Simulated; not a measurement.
# How PbS (Galena, Fm-3m) expands on warming

How much does PbS (Galena) expand with temperature?

Program: an electronic-structure code. Level of theory: DFT LDA, scalar-relativistic, plane waves, PAW. Results are calculated unless marked as measured.

This is a report of a sequence of runs, with most program output left out.

The database entry behind the starting cell differs from later determinations by our own check (about 0.1 % short), so it need not match the best structure at ambient conditions.

## 1. The structure

Symmetry: Fm-3m, No. 225, cubic system. The conventional cell has a = 5.931 Å, b = 5.931 Å, c = 5.931 Å, α = 90.00°, β = 90.00°, γ = 90.00°. Nearest to Pb lie 6 S at 2.97 Å. S has 6 Pb at 2.97 Å nearest. Farther neighbours and most contacts between anions are not listed.

## 2. A first coarse run

A cheap single point shows whether the cell is a metal or an insulator and how far it is from rest; that sets the k-mesh and the occupations of what follows.

input.yaml

```yaml
crystal:
  lattice:
    - [0.0, 2.96575, 2.96575]
    - [2.96575, 0.0, 2.96575]
    - [2.96575, 2.96575, 0.0]
  atoms:
    - { symbol: Pb, position: [0.0, 0.0, 0.0] }
    - { symbol: S, position: [0.5, 0.5, 0.5] }
kpoints:
  mp_grid: { grid: [6, 6, 6] }
hamiltonian:
  xc: lda
scf:
  occupations: { method: gaussian, width: 0.1 }
  lower_state_search: "off"
output:
  forces: true
  stress: true
  eigenvalues: true
```

On the command line:

```sh
> dft run input.yaml --threads 8 --pin off --max-ram 16384MiB --backend cpu --events-out ev --progress --plain --runs-dir out
```

Elapsed: 0.35 s, on 8 threads of Arm Neoverse V2, shared host; peak memory 0.31 GiB; 1.1 s of CPU time.

This step gave:

- pressure: -2.638 GPa
- volume per atom: 26.09 Å³/atom
- gap on the k-mesh: 0.2324 eV

The start is under -2.6 GPa at this level and looks like an insulator or semiconductor on this mesh.

## 3. Relaxation

Phonons are second derivatives about a minimum, so cell and atoms are relaxed first, inside the symmetry of the start.

input.yaml, the sections that differ from step 2:

```yaml
kpoints:
  mp_grid: { grid: [10, 10, 10] }
scf:
  occupations: { method: gaussian, width: 0.01 }
  lower_state_search: "off"
relax:
  adjacent_minimum: "off"
  f_tol: 0.005
  max_steps: 80
  cell: { stress_tol: 0.05 }
# crystal, hamiltonian, output: as in step 2
```

It took 1.8 s on 8 threads; peak memory 0.38 GiB; 9.9 s of CPU time.

The steps of the relaxation:

| step | energy less that of the first step (eV) | largest force component (eV/Å) | pressure (GPa) | volume (Å³) |
| --- | --- | --- | --- | --- |
| 1 | 0.0000 | 0.0000 | -2.58 | 52.17 |
| 2 | -0.0111 | 0.0000 | 1.83 | 48.57 |
| 3 | -0.0188 | 0.0000 | -0.06 | 50.00 |
| 4 | -0.0188 | 0.0000 | 0.00 | 49.95 |
| 5* | -0.0186 | 0.0000 | 0.00 | 49.95 |

Relaxation steps marked * repeat the geometry before them on a plane-wave basis chosen anew for their cell, so energy and pressure can jump there.

The run keeps the 48 symmetry operations that it works with, so distortions that break them were not tested.

| conventional cell, symmetrised | before | after | change |
| --- | --- | --- | --- |
| a (Å) | 5.931 | 5.846 | -1.4 % |
| b (Å) | 5.931 | 5.846 | -1.4 % |
| c (Å) | 5.931 | 5.846 | -1.4 % |
| volume (Å³/atom) | 26.09 | 24.98 | -4.3 % |

Final coordinates:

```cif
data_structure
_symmetry_space_group_name_H-M 'P 1'
_symmetry_Int_Tables_number 1
_cell_length_a 4.1338
_cell_length_b 4.1338
_cell_length_c 4.1338
_cell_angle_alpha 60.000
_cell_angle_beta 60.000
_cell_angle_gamma 60.000
_cell_volume 49.95
loop_
_atom_site_label
_atom_site_type_symbol
_atom_site_fract_x
_atom_site_fract_y
_atom_site_fract_z
_atom_site_occupancy
Pb1 Pb 0.00000 0.00000 0.00000 1
S2 S 0.50000 0.50000 0.50000 1
```

Numbers from this step:

```
pressure          : -0.001435 GPa
volume per atom   : 24.98 Å³/atom
gap on the k-mesh : 0.06444 eV
```

The relaxation ends with a pressure of 0.00 GPa.

## 4. Tight relaxation

The thresholds are tightened for a last relaxation ahead of the phonons, and where mesh or smearing change with them the cell follows.

input.yaml, the sections that differ from step 3:

```yaml
crystal:
  lattice:
    - [0.0, 2.9230646801, 2.9230646801]
    - [2.9230646801, 0.0, 2.9230646801]
    - [2.9230646801, 2.9230646801, 0.0]
  atoms:
    - { symbol: Pb, position: [0.0, 0.0, 0.0] }
    - { symbol: S, position: [0.5, 0.5, 0.5] }
kpoints:
  mp_grid: { grid: [12, 12, 12] }
relax:
  adjacent_minimum: "off"
  f_tol: 0.001
  max_steps: 60
  cell: { stress_tol: 0.01 }
# hamiltonian, scf, output: as in step 3
```

It took 1.2 s on 8 threads; peak memory 0.39 GiB; 6.4 s of CPU time.

Little changed from the start: no atom moved by 0.005 Å and no cell edge by 0.1 %.

This step gave:

* pressure: -7.66e-5 GPa
* gap on the k-mesh: 0.06431 eV

The residual pressure is -7.7e-5 GPa, small enough for phonons.

## 5. Relaxing at another setting

The functional, the potentials or the cutoff change, so the crystal is relaxed again at the new setting.

Edit input.yaml of step 4 so:

```diff
@@ -19,2 +19,4 @@
   eigenvalues: true
+basis:
+  ecutwfc: 550.0
 relax:
```

A higher cutoff as a rule lowers the total energy; the question is whether the property still moves.

It took 1.8 s on 8 threads; peak memory 0.44 GiB.

Little changed from the start: no atom moved by 0.005 Å and no cell edge by 0.1 %.

This step gave:

* pressure: 4.03e-4 GPa
* gap on the k-mesh: 0.06441 eV

The residual pressure is 4.0e-4 GPa, small enough for phonons.

## 6. The quasi-harmonic study

The study relaxes the crystal at several strains, solves the phonons on some of them and minimises the free energy at each temperature (static energy, vibrations, the electrons in a metal, and PV under a set pressure); the q-mesh sets how far the force constants reach.

input.yaml, the sections that differ from step 5:

```yaml
output:
  eigenvalues: true
phonons:
  method: dfpt
  qmesh: [4, 4, 4]
  temperatures: { t_max: 800.0, t_step: 50 }
  thermal_expansion: {}
# crystal, kpoints, hamiltonian, scf, basis: as in step 5
# relax: removed
```

Wall time 21 min (8 threads); peak memory 3.7 GiB.

Numbers from this step:

| Quantity | Value |
| --- | --- |
| pressure | 4.14e-4 GPa |
| volume expansion coefficient at 298 K | 69.04 1e-6/K |
| C_P at 298 K | 25.27 J/mol-atom/K |
| entropy at 298 K | 44.71 J/mol-atom/K |
| isothermal bulk modulus at 298 K | 51.28 GPa |
| Grüneisen parameter at 298 K | 2.244 |
| volume at 298 K | 25.43 Å³/atom |
| principal linear expansion coefficients at 298 K | 23.01, 23.01, 23.01 1e-6/K |

Strained cells of the study; zero-point energy where phonons were solved; the pressures are stresses at a fixed cutoff and can carry an offset from the finite basis. Expansion cells, by row:

| cell | \|a\| (Å) | \|b\| (Å) | \|c\| (Å) | V (Å³/atom) | E - E_lowest (meV/atom) | pressure, compression positive (GPa) | gap (eV) | zero-point energy (meV/atom) |
| --- | --- | --- | --- | --- | --- | --- | --- | --- |
| 1 | 4.134 | 4.134 | 4.134 | 24.98 | 0 | -0.008 | 0.06441 | - |
| 2 | 4.167 | 4.167 | 4.167 | 25.58 | 2.845 | -1.486 | 0.1577 | - |
| 3 | 4.101 | 4.101 | 4.101 | 24.39 | 2.876 | 1.566 | 0.03375 | - |
| 4 | 4.134 | 4.134 | 4.134 | 24.98 | 0 | -0.012 | 0.06467 | 21.86 |
| 5 | 4.155 | 4.155 | 4.155 | 25.35 | 1.132 | -0.955 | 0.1238 | 21.22 |
| 6 | 4.175 | 4.175 | 4.175 | 25.74 | 4.482 | -1.843 | 0.1807 | 20.53 |
| 7 | 4.196 | 4.196 | 4.196 | 26.13 | 9.957 | -2.67 | 0.235 | 19.82 |
| 8 | 4.217 | 4.217 | 4.217 | 26.52 | 17.49 | -3.443 | 0.287 | 19.08 |
| 9 | 4.093 | 4.093 | 4.093 | 24.24 | 4.493 | 1.998 | 0.05959 | - |
| 10 | 4.113 | 4.113 | 4.113 | 24.61 | 1.131 | 0.969 | 0.003672 | - |
| 11 | 4.251 | 4.251 | 4.251 | 27.16 | 33.54 | -4.566 | 0.3649 | - |
| 12 | 4.207 | 4.207 | 4.207 | 26.32 | 13.47 | -3.063 | 0.2613 | 19.46 |

Quasi-harmonic; a, b, c are the run's own cell vectors. Expansion, by row:

| T (K) | a (Å) | b (Å) | c (Å) | alpha (deg) | beta (deg) | gamma (deg) | cell volume (Å³/cell) | alpha_a (1e-6/K) | alpha_b (1e-6/K) | alpha_c (1e-6/K) | alpha_V (1e-6/K) | C_P (J/mol-atom/K) | C_V (J/mol-atom/K) | S (J/mol-atom/K) | B_T (GPa) | B_S (GPa) | Grueneisen | extrapolation | fit error (1e-6/K) |
| --- | --- | --- | --- | --- | --- | --- | --- | --- | --- | --- | --- | --- | --- | --- | --- | --- | --- | --- | --- |
| 0 | 4.14 | 4.14 | 4.14 | 60 | 60 | 60 | 50.16 | 0 | 0 | 0 | 0 | 0 | 0 | 0 | 62.12 | 62.12 | - | 0 | 0 |
| 50 | 4.14 | 4.14 | 4.14 | 60 | 60 | 60 | 50.19 | 8.72 | 8.72 | 8.72 | 26.17 | 12.29 | 12.26 | 8.596 | 61.56 | 61.72 | 1.986 | 0 | 0.13 |
| 100 | 4.143 | 4.143 | 4.143 | 60 | 60 | 60 | 50.28 | 14.46 | 14.46 | 14.46 | 43.37 | 19.5 | 19.33 | 19.7 | 59.94 | 60.47 | 2.036 | 0 | 0.44 |
| 150 | 4.146 | 4.146 | 4.146 | 60 | 60 | 60 | 50.4 | 17.34 | 17.34 | 17.34 | 52.01 | 22.41 | 22.05 | 28.24 | 57.99 | 58.93 | 2.076 | 0 | 0.75 |
| 200 | 4.15 | 4.15 | 4.15 | 60 | 60 | 60 | 50.54 | 19.35 | 19.35 | 19.35 | 58.05 | 23.81 | 23.23 | 34.9 | 55.88 | 57.26 | 2.124 | 0 | 0.83 |
| 250 | 4.154 | 4.154 | 4.154 | 60 | 60 | 60 | 50.69 | 21.18 | 21.18 | 21.18 | 63.53 | 24.66 | 23.83 | 40.31 | 53.61 | 55.47 | 2.182 | 0 | 0.67 |
| 298.1 | 4.159 | 4.159 | 4.159 | 60 | 60 | 60 | 50.85 | 23.01 | 23.01 | 23.01 | 69.04 | 25.27 | 24.16 | 44.71 | 51.28 | 53.65 | 2.244 | 0 | 0.37 |
| 300 | 4.159 | 4.159 | 4.159 | 60 | 60 | 60 | 50.86 | 23.09 | 23.09 | 23.09 | 69.27 | 25.3 | 24.17 | 44.87 | 51.19 | 53.58 | 2.247 | 0 | 0.36 |
| 350 | 4.164 | 4.164 | 4.164 | 60 | 60 | 60 | 51.05 | 25.25 | 25.25 | 25.25 | 75.74 | 25.88 | 24.38 | 48.81 | 48.6 | 51.59 | 2.321 | 0 | 0.49 |
| 400 | 4.169 | 4.169 | 4.169 | 60 | 60 | 60 | 51.25 | 27.8 | 27.8 | 27.8 | 83.41 | 26.48 | 24.52 | 52.3 | 45.81 | 49.48 | 2.405 | 0 | 1.34 |
| 450 | 4.175 | 4.175 | 4.175 | 60 | 60 | 60 | 51.47 | 30.95 | 30.95 | 30.95 | 92.84 | 27.18 | 24.61 | 55.46 | 42.78 | 47.25 | 2.501 | 0 | 2.42 |
| 500 | 4.182 | 4.182 | 4.182 | 60 | 60 | 60 | 51.73 | 34.97 | 34.97 | 34.97 | 104.9 | 28.07 | 24.68 | 58.37 | 39.48 | 44.89 | 2.614 | 0 | 3.33 |
| 550 | 4.19 | 4.19 | 4.19 | 60 | 60 | 60 | 52.02 | 40.37 | 40.37 | 40.37 | 121.1 | 29.26 | 24.74 | 61.1 | 35.82 | 42.38 | 2.747 | 0 | 2.56 |
| 600 | 4.199 | 4.199 | 4.199 | 60 | 60 | 60 | 52.37 | 48.12 | 48.12 | 48.12 | 144.4 | 31.03 | 24.78 | 63.71 | 31.69 | 39.68 | 2.911 | 0 | 15.48 |
| 650 | 4.211 | 4.211 | 4.211 | 60 | 60 | 60 | 52.79 | 60.47 | 60.47 | 60.47 | 181.4 | 33.94 | 24.81 | 66.3 | 26.87 | 36.76 | 3.122 | 0.05 | 286.6 |

The expansion coefficient by temperature; values in 1e-6/K:

| temperature (K) | volume | principal 1 |
| --- | --- | --- |
| 0 | 0 | 0 |
| 50 | 26.2 | 8.72 |
| 100 | 43.4 | 14.5 |
| 150 | 52.0 | 17.3 |
| 200 | 58.0 | 19.4 |
| 250 | 63.5 | 21.2 |
| 298 | 69.0 | 23.0 |
| 300 | 69.3 | 23.1 |
| 350 | 75.7 | 25.2 |
| 400 | 83.4 | 27.8 |
| 450 | 92.8 | 30.9 |
| 500 | 105 | 35.0 |
| 550 | 121 | 40.4 |
| 600 | 144 | 48.1 |
| 650 | 181 | 60.5 |

At 298 K the volume expansion is 69.0 × 10⁻⁶/K and B_T is 51.3 GPa.

## 7. Phonons on strained cells, cutoff 487.2 eV, k-mesh 20×20×20

Thermal expansion follows from how the free energy of the vibrations (and of the electrons in a metal) changes with strain, so the program makes strained cells, their phonons and a fit in one run.

Edit input.yaml of step 6 so:

```diff
@@ -9,3 +9,3 @@
 kpoints:
-  mp_grid: { grid: [12, 12, 12] }
+  mp_grid: { grid: [20, 20, 20] }
 hamiltonian:
@@ -17,4 +17,2 @@
   eigenvalues: true
-basis:
-  ecutwfc: 550.0
 phonons:
```

Wall time 23 min (8 threads); peak memory 11 GiB.

The run was cut off at its time limit.

## 8. The quasi-harmonic study, cutoff 487.2 eV

Edit input.yaml of step 7 so:

```diff
@@ -9,3 +9,3 @@
 kpoints:
-  mp_grid: { grid: [20, 20, 20] }
+  mp_grid: { grid: [12, 12, 12] }
 hamiltonian:
```

Run time: 13 min. Hardware: 8 threads; peak memory 3.2 GiB.

The run was cut off at its time limit.

## 9. Outcome

```json
{
  "settings of these figures": "LDA, 550 eV, k 12×12×12, q 4×4×4",
  "C_P at 298 K": "25.27 J/mol-atom/K",
  "entropy at 298 K": "44.71 J/mol-atom/K",
  "isothermal bulk modulus at 298 K": "51.28 GPa",
  "volume at 298 K": "25.43 Å³/atom"
}
```

What this shows: No expansion can be quoted for PbS (Galena): by the log the coefficient moves by up to 358 × 10⁻⁶/K with the way the phonon sums are taken, more than any value in its table, so a denser q-mesh is needed. At some temperatures (first at 600 K) the program's own estimate of the fit error is large against the linear coefficients, so those rows are unreliable. Between 298.15 and 650 K the bulk modulus falls by 48 % and the Grüneisen parameter grows; in this range the quasi-harmonic approximation, which lacks anharmonicity at fixed volume, tends to overshoot. C_P at room temperature is 101 % of the classical 3R an atom; C_V is 97 %, and the rest is expansion work. Above 700 K the study finds no volume of rest, and gives nothing there: the quasi-harmonic free energy has lost its minimum, and the figures just below are already near that breakdown. The log notes that a few bands missed the eigensolver's threshold in the phonon runs. The PAW files were made for PBE and are used here under another functional, for which the program regenerates the frozen cores.

[Logs are printed without paths, hosts, clocks, repeated set-up lines and the standing remarks that a program may print on its own settings, such as how far it seeks lower states.]

[Hosts, paths, dates, database ids (printed as entryN), source tags and the programs' standing remarks are cut or masked in the printed files.]

[A step with changed settings may run another functional than the one named; its input shows which.]

[Pressures of single members of a volume series are the stress at the run's cutoff; with an incomplete basis they can lie off −dE/dV of the same runs, and they are not shown converged.]
